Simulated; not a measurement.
Records of electronic-structure calculations. Some values are withheld and marked by numbers in brackets.

## LiCNO (R3m): phonons and vibrational spectra

Symmetry: R3m, No. 160, trigonal system. Conventional cell: a = 3.180 Å, b = 3.180 Å, c = 14.182 Å, α = 90.00°, β = 90.00°, γ = 120.00°. Li has 3 N at 2.12 Å and 3 O at 2.22 Å nearest. Nearest to C lie 1 N at 1.19 Å and 1 O at 1.22 Å. Nearest to N lie 1 C at 1.19 Å and 3 Li at 2.12 Å. Nearest to O lie 1 C at 1.22 Å and 3 Li at 2.22 Å. Farther neighbours and most contacts between anions are not listed.

```
Li C N O
1.0
     1.58996    0.91796    4.72745
    -1.58996    0.91796    4.72745
     0.00000   -1.83592    4.72745
Li C N O
1 1 1 1
Cartesian
  0.0000 0.0000 0.0760
  0.0000 0.0000 7.0562
  0.0000 0.0000 5.8673
  0.0000 0.0000 8.2740
```

| Property | Result |
| --- | --- |
| method | DFT PBEsol+D3(BJ), scalar-relativistic, plane waves, PAW |
| program | unnamed code |
| settings of one run | cutoff 420 eV, 9×9×9 k-mesh, 3×3×3 q-mesh, fixed occupations |
| cost | 4 runs, 7.3 min in all on 4 threads of Arm Neoverse V2, shared host (the runs of this entry) |
| notes | The program’s warnings: phonon interpolation lacks quadrupole term and vibrations at or below zero. The program warns that the interpolation holds no quadrupole term, so branches close to Γ can be off in this crystal. In the phonons the program treats the change of the C6 weights of the dispersion term with coordination only in part. Averaged over orientations, the strongest Raman line at 532 nm and 300 K is at 96 cm⁻¹, among the modes without the field; their longitudinal partners can be Raman active too. These are harmonic frequencies at zero temperature: anharmonic shifts, linewidths and thermal expansion are left out. |
| space group after relaxation (within 0.01 Å) | R3m |
| volume per atom | 10.3 Å³ |
| gap on the k-mesh | 4.71 eV |
| highest optical mode at the zone centre (no LO-TO term) | [1] |
| top of the zone-centre spectrum with the field | 2343 cm⁻¹ |
| lowest optical zone-centre mode | 96.1 cm⁻¹ |
| mean high-frequency dielectric constant | 2.61 |
| mean static dielectric constant | 7.27 |
| largest Born charge (third of the trace) | 1.25 e |
| lowest mode on the q mesh (acoustic modes at Γ apart) | -55.4 cm⁻¹ |
| highest frequency on the path or at a solved wavevector | 2343 cm⁻¹ |
| imaginary modes on the 3×3×3 q mesh | yes |

Q: Give the missing entries.

[1] highest optical mode at the zone centre (no LO-TO term) (LiCNO (R3m)): 2266 cm⁻¹. Without the field, the optical modes at Γ span 96 to 2266 cm⁻¹.

[Logs are printed without paths, hosts, clocks, repeated set-up lines and the standing remarks that a program may print on its own settings, such as how far it seeks lower states.]

[Hosts, paths, dates, database ids (printed as entryN), source tags and the programs' standing remarks are cut or masked in the printed files.]
